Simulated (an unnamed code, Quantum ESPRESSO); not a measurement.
# NbC (Fm-3m): electron–phonon coupling with Quantum ESPRESSO, part 4 of 5

Each step names its level of theory.

So far, highest frequency, solved or plainly interpolated (cm⁻¹): step 4 (phonons and couplings with ph.x: Fermi–Dirac smearing of 0.1 eV) 620; step 5 (matrix elements on the k mesh: PseudoDojo files, cutoff 1115.67 eV, Fermi–Dirac …, PBE PseudoDojo norm-conserving) 658. The relaxed cell has a = 4.485 Å (conventional setting).

**6. Second program, ground state**

ph.x needs a tightly converged ground state on the same k mesh; the cell is that of the step before.

This step: DFT PBE, scalar-relativistic, plane waves, PseudoDojo norm-conserving pseudopotentials (Quantum ESPRESSO 7.5).

pw.in

```
 &control
    calculation='scf',
    prefix='x',
    outdir='./tmp',
    pseudo_dir='./pseudo',
    tprnfor=.true.,
    tstress=.true.,
 /
 &system
    ibrav=0,
    nat=2,
    ntyp=2,
    ecutwfc=82.0,
    ecutrho=328.0,
    occupations='smearing',
    smearing='fd',
    degauss=0.00734986,
    nbnd=18,
 /
 &electrons
    conv_thr=1.0d-11,
    mixing_beta=0.5,
 /
ATOMIC_SPECIES
 Nb     92.9064  Nb.upf
 C      12.0110  C.upf
CELL_PARAMETERS angstrom
     0.000000000    2.242718714    2.242718714
     2.242718714    0.000000000    2.242718714
     2.242718714    2.242718714    0.000000000
ATOMIC_POSITIONS crystal
 Nb     0.000000000   0.000000000   0.000000000
 C      0.500000000   0.500000000   0.500000000
K_POINTS automatic
 8 8 8 0 0 0
```

Run with:

```bash
$ OMP_NUM_THREADS=1 mpirun -n 4 pw.x -nk 4 -in pw.in > pw.x.log
```

The program printed:

```text
[banner, memory and clock lines left out]
Program PWSCF v.7.5

     Message from routine setup:
     using ibrav=0 with symmetry is DISCOURAGED, use correct ibrav instead

     G-vector sticks info

     bravais-lattice index     =            0
     lattice parameter (alat)  =       5.9936  a.u.
     unit-cell volume          =     152.2478 (a.u.)^3
     number of atoms/cell      =            2
     number of atomic types    =            2
     number of electrons       =        17.00
     number of Kohn-Sham states=           18
     kinetic-energy cutoff     =      82.0000  Ry
     charge density cutoff     =     328.0000  Ry
     scf convergence threshold =      1.0E-11
     mixing beta               =       0.5000
     number of iterations used =            8  plain     mixing
     Exchange-correlation= PBE
                           (   1   4   3   4   0   0   0)

     celldm(1)=   5.993613  celldm(2)=   0.000000  celldm(3)=   0.000000
     celldm(4)=   0.000000  celldm(5)=   0.000000  celldm(6)=   0.000000

     crystal axes: (cart. coord. in units of alat)
               a(1) = (   0.000000   0.707107   0.707107 )
               a(2) = (   0.707107   0.000000   0.707107 )
               a(3) = (   0.707107   0.707107   0.000000 )

     reciprocal axes: (cart. coord. in units 2 pi/alat)
               b(1) = ( -0.707107  0.707107  0.707107 )
               b(2) = (  0.707107 -0.707107  0.707107 )
               b(3) = (  0.707107  0.707107 -0.707107 )

     PseudoPot. # 1 for Nb read from file:
     ./pseudo/Nb.upf
     Pseudo is Norm-conserving + core correction, Zval = 13.0
     Using radial grid of 1680 points,  6 beta functions with:
                l(1) =   0
                l(2) =   0
                l(3) =   1
                l(4) =   1
                l(5) =   2
                l(6) =   2

     PseudoPot. # 2 for C  read from file:
     ./pseudo/C.upf
     Pseudo is Norm-conserving + core correction, Zval =  4.0
     Using radial grid of 1248 points,  4 beta functions with:
                l(1) =   0
                l(2) =   0
                l(3) =   1
                l(4) =   1

     atomic species   valence    mass     pseudopotential
     Nb               13.00    92.90640     Nb( 1.00)
     C                 4.00    12.01100     C ( 1.00)

     48 Sym. Ops., with inversion, found

   Cartesian axes

     site n.     atom                  positions (alat units)
         1        Nb     tau(   1) = (   0.0000000   0.0000000   0.0000000  )
         2        C      tau(   2) = (   0.7071068   0.7071068   0.7071068  )

     number of k points=    29  Fermi-Dirac smearing, width (Ry)=  0.0073
                       cart. coord. in units 2pi/alat
        k(    1) = (   0.0000000   0.0000000   0.0000000), wk =   0.0039062
        k(    2) = (   0.0883883   0.0883883  -0.0883883), wk =   0.0312500
        k(    3) = (   0.1767767   0.1767767  -0.1767767), wk =   0.0312500
        k(    4) = (   0.2651650   0.2651650  -0.2651650), wk =   0.0312500
        k(    5) = (  -0.3535534  -0.3535534   0.3535534), wk =   0.0156250
        k(    6) = (   0.1767767   0.0000000   0.0000000), wk =   0.0234375
        k(    7) = (   0.2651650   0.0883883  -0.0883883), wk =   0.0937500
        k(    8) = (   0.3535534   0.1767767  -0.1767767), wk =   0.0937500
        k(    9) = (  -0.2651650  -0.4419417   0.4419417), wk =   0.0937500
        k(   10) = (  -0.1767767  -0.3535534   0.3535534), wk =   0.0937500
        k(   11) = (  -0.0883883  -0.2651650   0.2651650), wk =   0.0937500
        k(   12) = (   0.0000000  -0.1767767   0.1767767), wk =   0.0468750
        k(   13) = (   0.3535534   0.0000000   0.0000000), wk =   0.0234375
        k(   14) = (   0.4419417   0.0883883  -0.0883883), wk =   0.0937500
        k(   15) = (  -0.1767767  -0.5303301   0.5303301), wk =   0.0937500
        k(   16) = (  -0.0883883  -0.4419417   0.4419417), wk =   0.0937500
[...]
k(   22) = (   0.3535534   0.1767767   0.0000000), wk =   0.0937500
        k(   23) = (  -0.2651650  -0.4419417   0.6187184), wk =   0.1875000
        k(   24) = (  -0.1767767  -0.3535534   0.5303301), wk =   0.0937500
        k(   25) = (  -0.1767767  -0.5303301   0.7071068), wk =   0.0937500
        k(   26) = (  -0.0883883  -0.4419417   0.6187184), wk =   0.1875000
        k(   27) = (   0.0000000  -0.3535534   0.5303301), wk =   0.0937500
        k(   28) = (  -0.7071068   0.1767767  -0.0000000), wk =   0.0468750
        k(   29) = (  -0.7071068   0.3535534   0.0000000), wk =   0.0234375

     Dense  grid:    15353 G-vectors     FFT dimensions: (  36,  36,  36)

     Initial potential from superposition of free atoms

     starting charge      16.9976, renormalised to      17.0000
     Starting wfcs are   14 randomized atomic wfcs +    4 random wfcs

     Self-consistent Calculation

     iteration #  1     ecut=    82.00 Ry     beta= 0.50
     Davidson diagonalization with overlap
     ethr =  1.00E-02,  avg # of iterations =  4.9

     total energy              =    -136.29069181 Ry
     estimated scf accuracy    <       1.06412862 Ry

     iteration #  2     ecut=    82.00 Ry     beta= 0.50
     Davidson diagonalization with overlap
     ethr =  6.26E-03,  avg # of iterations =  1.9

     total energy              =    -136.56981602 Ry
     estimated scf accuracy    <       0.68692944 Ry

     iteration #  3     ecut=    82.00 Ry     beta= 0.50
     Davidson diagonalization with overlap
     ethr =  4.04E-03,  avg # of iterations =  1.0

     total energy              =    -136.69991814 Ry
     estimated scf accuracy    <       0.00933334 Ry

     iteration #  4     ecut=    82.00 Ry     beta= 0.50
     Davidson diagonalization with overlap
     ethr =  5.49E-05,  avg # of iterations =  2.5

     total energy              =    -136.69928548 Ry
     estimated scf accuracy    <       0.00364524 Ry

     iteration #  5     ecut=    82.00 Ry     beta= 0.50
     Davidson diagonalization with overlap
     ethr =  2.14E-05,  avg # of iterations =  2.1

     total energy              =    -136.70004998 Ry
     estimated scf accuracy    <       0.00095662 Ry

     iteration #  6     ecut=    82.00 Ry     beta= 0.50
     Davidson diagonalization with overlap
     ethr =  5.63E-06,  avg # of iterations =  1.4

     total energy              =    -136.69987594 Ry
     estimated scf accuracy    <       0.00045525 Ry

     iteration #  7     ecut=    82.00 Ry     beta= 0.50
     Davidson diagonalization with overlap
     ethr =  2.68E-06,  avg # of iterations =  1.7

     total energy              =    -136.69992983 Ry
     estimated scf accuracy    <       0.00001176 Ry

     iteration #  8     ecut=    82.00 Ry     beta= 0.50
     Davidson diagonalization with overlap
     ethr =  6.92E-08,  avg # of iterations =  2.0

     total energy              =    -136.69993136 Ry
     estimated scf accuracy    <       0.00000469 Ry

     iteration #  9     ecut=    82.00 Ry     beta= 0.50
     Davidson diagonalization with overlap
     ethr =  2.76E-08,  avg # of iterations =  1.0

     total energy              =    -136.69993192 Ry
     estimated scf accuracy    <       0.00000022 Ry

     iteration # 10     ecut=    82.00 Ry     beta= 0.50
     Davidson diagonalization with overlap
     ethr =  1.29E-09,  avg # of iterations =  1.8

     total energy              =    -136.69993193 Ry
     estimated scf accuracy    <       0.00000003 Ry

     iteration # 11     ecut=    82.00 Ry     beta= 0.50
     Davidson diagonalization with overlap
     ethr =  1.93E-10,  avg # of iterations =  1.6

     total energy              =    -136.69993193 Ry
     estimated scf accuracy    <          2.5E-09 Ry

     iteration # 12     ecut=    82.00 Ry     beta= 0.50
     Davidson diagonalization with overlap
     ethr =  1.45E-11,  avg # of iterations =  1.9

     total energy              =    -136.69993193 Ry
     estimated scf accuracy    <          3.1E-10 Ry

     iteration # 13     ecut=    82.00 Ry     beta= 0.50
     Davidson diagonalization with overlap
     ethr =  1.83E-12,  avg # of iterations =  2.0

     total energy              =    -136.69993193 Ry
     estimated scf accuracy    <          1.7E-11 Ry

     iteration # 14     ecut=    82.00 Ry     beta= 0.50
     Davidson diagonalization with overlap
     ethr =  1.00E-13,  avg # of iterations =  2.0

     End of self-consistent calculation

          k = 0.0000 0.0000 0.0000 (  1917 PWs)   bands (ev):

   -37.0161 -12.7487 -12.7487 -12.7487   5.3687  17.4594  17.4594  17.4594
    18.5436  18.5436  18.5436  19.1000  19.1000  26.2599  28.7952  40.8151
    40.8151  40.8151

          k = 0.0884 0.0884-0.0884 (  1913 PWs)   bands (ev):

   -37.0013 -12.8739 -12.7605 -12.7605   5.7501  16.1192  16.5070  16.5070
    18.0424  18.0424  19.1784  21.3156  21.3156  26.9260  29.6751  38.5050
    39.2345  39.2345

          k = 0.1768 0.1768-0.1768 (  1916 PWs)   bands (ev):

   -36.9654 -13.1661 -12.7887 -12.7887   6.7659  14.1197  14.9736  14.9736
    18.9760  18.9760  19.9076  24.0037  24.0037  27.7248  31.2920  35.8443
    35.8443  36.9193

          k = 0.2652 0.2652-0.2652 (  1916 PWs)   bands (ev):

   -36.9291 -13.4456 -12.8166 -12.8166   8.0894  12.2816  14.0060  14.0060
    20.2014  20.2014  21.0652  26.2505  26.4067  26.4067  32.7043  32.7043
    32.8756  39.0925

          k =-0.3536-0.3536 0.3536 (  1916 PWs)   bands (ev):

   -36.9140 -13.5581 -12.8281 -12.8281   8.9670  11.2574  13.6782  13.6782
    20.8446  20.8446  22.2565  24.5405  27.5451  27.5451  31.2714  31.2714
    33.8688  41.5684

          k = 0.1768 0.0000 0.0000 (  1912 PWs)   bands (ev):

   -36.9964 -12.8644 -12.7896 -12.7896   5.8516  15.4130  16.8463  16.8463
    16.8960  19.3042  19.8281  19.8281  22.1735  27.3166  29.9889  38.1108
    38.1108  40.6554

          k = 0.2652 0.0884-0.0884 (  1926 PWs)   bands (ev):

   -36.9675 -13.0803 -12.8300 -12.8134   6.5697  14.0051  15.4220  15.9446
    17.5889  19.5356  20.5429  21.9405  24.0597  28.4269  31.3906  35.6216
    35.8161  38.8002

          k = 0.3536 0.1768-0.1768 (  1898 PWs)   bands (ev):

   -36.9313 -13.3485 -12.8580 -12.8550   7.6216  12.7554  14.2963  14.7690
    18.6363  20.5425  21.3698  24.3040  25.8685  28.0576  32.3520  33.3426
    33.6736  39.2648

          k =-0.2652-0.4419 0.4419 (  1914 PWs)   bands (ev):

[...]
33.2389  40.9542

          k =-0.1768-0.3536 0.3536 (  1913 PWs)   bands (ev):

[...]
33.1840  40.4729

          k =-0.0884-0.2652 0.2652 (  1912 PWs)   bands (ev):

[...]
35.9831  38.4485

          k = 0.0000-0.1768 0.1768 (  1923 PWs)   bands (ev):

[...]
38.1446  39.4695

          k = 0.3536 0.0000 0.0000 (  1924 PWs)   bands (ev):

[...]
35.4652  35.4652

          k = 0.4419 0.0884-0.0884 (  1910 PWs)   bands (ev):

[...]
34.4364  37.1294

          k =-0.1768-0.5303 0.5303 (  1913 PWs)   bands (ev):

[...]
33.9332  39.2516

          k =-0.0884-0.4419 0.4419 (  1906 PWs)   bands (ev):

[...]
34.6960  38.8397

          k = 0.0000-0.3536 0.3536 (  1915 PWs)   bands (ev):

[...]
k = 0.5303-0.0000 0.0000 (  1916 PWs)   bands (ev):

[...]
k =-0.0884-0.6187 0.6187 (  1905 PWs)   bands (ev):

[...]
k = 0.0000-0.5303 0.5303 (  1906 PWs)   bands (ev):

[...]
k =-0.7071 0.0000 0.0000 (  1924 PWs)   bands (ev):

[...]
k = 0.3536 0.1768 0.0000 (  1911 PWs)   bands (ev):

[...]
36.7167  36.9602

          k =-0.2652-0.4419 0.6187 (  1908 PWs)   bands (ev):

[...]
34.7274  38.7302

          k =-0.1768-0.3536 0.5303 (  1908 PWs)   bands (ev):

[...]
33.4834  40.1864

          k =-0.1768-0.5303 0.7071 (  1906 PWs)   bands (ev):

[...]
35.6402  37.4228

          k =-0.0884-0.4419 0.6187 (  1901 PWs)   bands (ev):

   -36.8851 -13.3420 -13.1593 -12.9810   7.5333  13.5866  14.4145  14.8537
    19.1330  20.9774  21.9896  23.9132  24.8986  30.1735  31.5979  32.3999
    35.3694  38.6408

          k = 0.0000-0.3536 0.5303 (  1898 PWs)   bands (ev):

   -36.8901 -13.3130 -13.1931 -12.9346   7.8042  13.0379  14.3768  14.5210
    20.0199  20.3336  22.0447  23.6808  25.8092  29.9960  31.1719  32.4115
    35.7690  37.5147

          k =-0.7071 0.1768-0.0000 (  1900 PWs)   bands (ev):

   -36.8802 -13.3956 -13.0900 -13.0328   7.0651  14.4281  14.6913  15.5137
    18.3986  21.6219  21.9246  22.4080  24.8346  29.9621  30.7618  33.9211
    36.5885  38.1941

          k =-0.7071 0.3536 0.0000 (  1888 PWs)   bands (ev):

   -36.8801 -13.2444 -13.2444 -13.0405   7.4987  14.1565  14.3937  14.3937
    20.2701  20.2701  21.9286  23.8804  24.0403  31.6704  31.6704  32.2098
    35.4392  38.2358

     the Fermi energy is    18.8185 ev

!    total energy              =    -136.69993193 Ry
     estimated scf accuracy    <          4.9E-12 Ry
     smearing contrib. (-TS)   =      -0.00184192 Ry
     internal energy E=F+TS    =    -136.69809001 Ry

     The total energy is F=E-TS. E is the sum of the following terms:
     one-electron contribution =      -7.67596384 Ry
     hartree contribution      =      14.83662861 Ry
     xc contribution           =     -30.42039491 Ry
     ewald contribution        =    -113.43835988 Ry

     convergence has been achieved in  14 iterations

     Forces acting on atoms (cartesian axes, Ry/au):

     atom    1 type  1   force =     0.00000000   -0.00000000    0.00000000
     atom    2 type  2   force =     0.00000000   -0.00000000    0.00000000

     Total force =     0.000000     Total SCF correction =     0.000000

     Computing stress (Cartesian axis) and pressure

          total   stress  (Ry/bohr**3)                   (kbar)     P=        2.54
   0.00001726   0.00000000   0.00000000            2.54        0.00        0.00
   0.00000000   0.00001726   0.00000000            0.00        2.54        0.00
   0.00000000   0.00000000   0.00001726            0.00        0.00        2.54

     XML data file, charge density, pseudopotentials, collected wavefunctions
```

Numbers from this step:

```
pressure : 0.254 GPa
```

With these potentials, mesh and smearing the cell is at 0.25 GPa.

(Part 4 of 5 ends here.)

[Logs are printed without paths, hosts, clocks, repeated set-up lines and the standing remarks that a program may print on its own settings, such as how far it seeks lower states.]

[Hosts, paths, dates, database ids (printed as entryN), source tags and the programs' standing remarks are cut or masked in the printed files.]
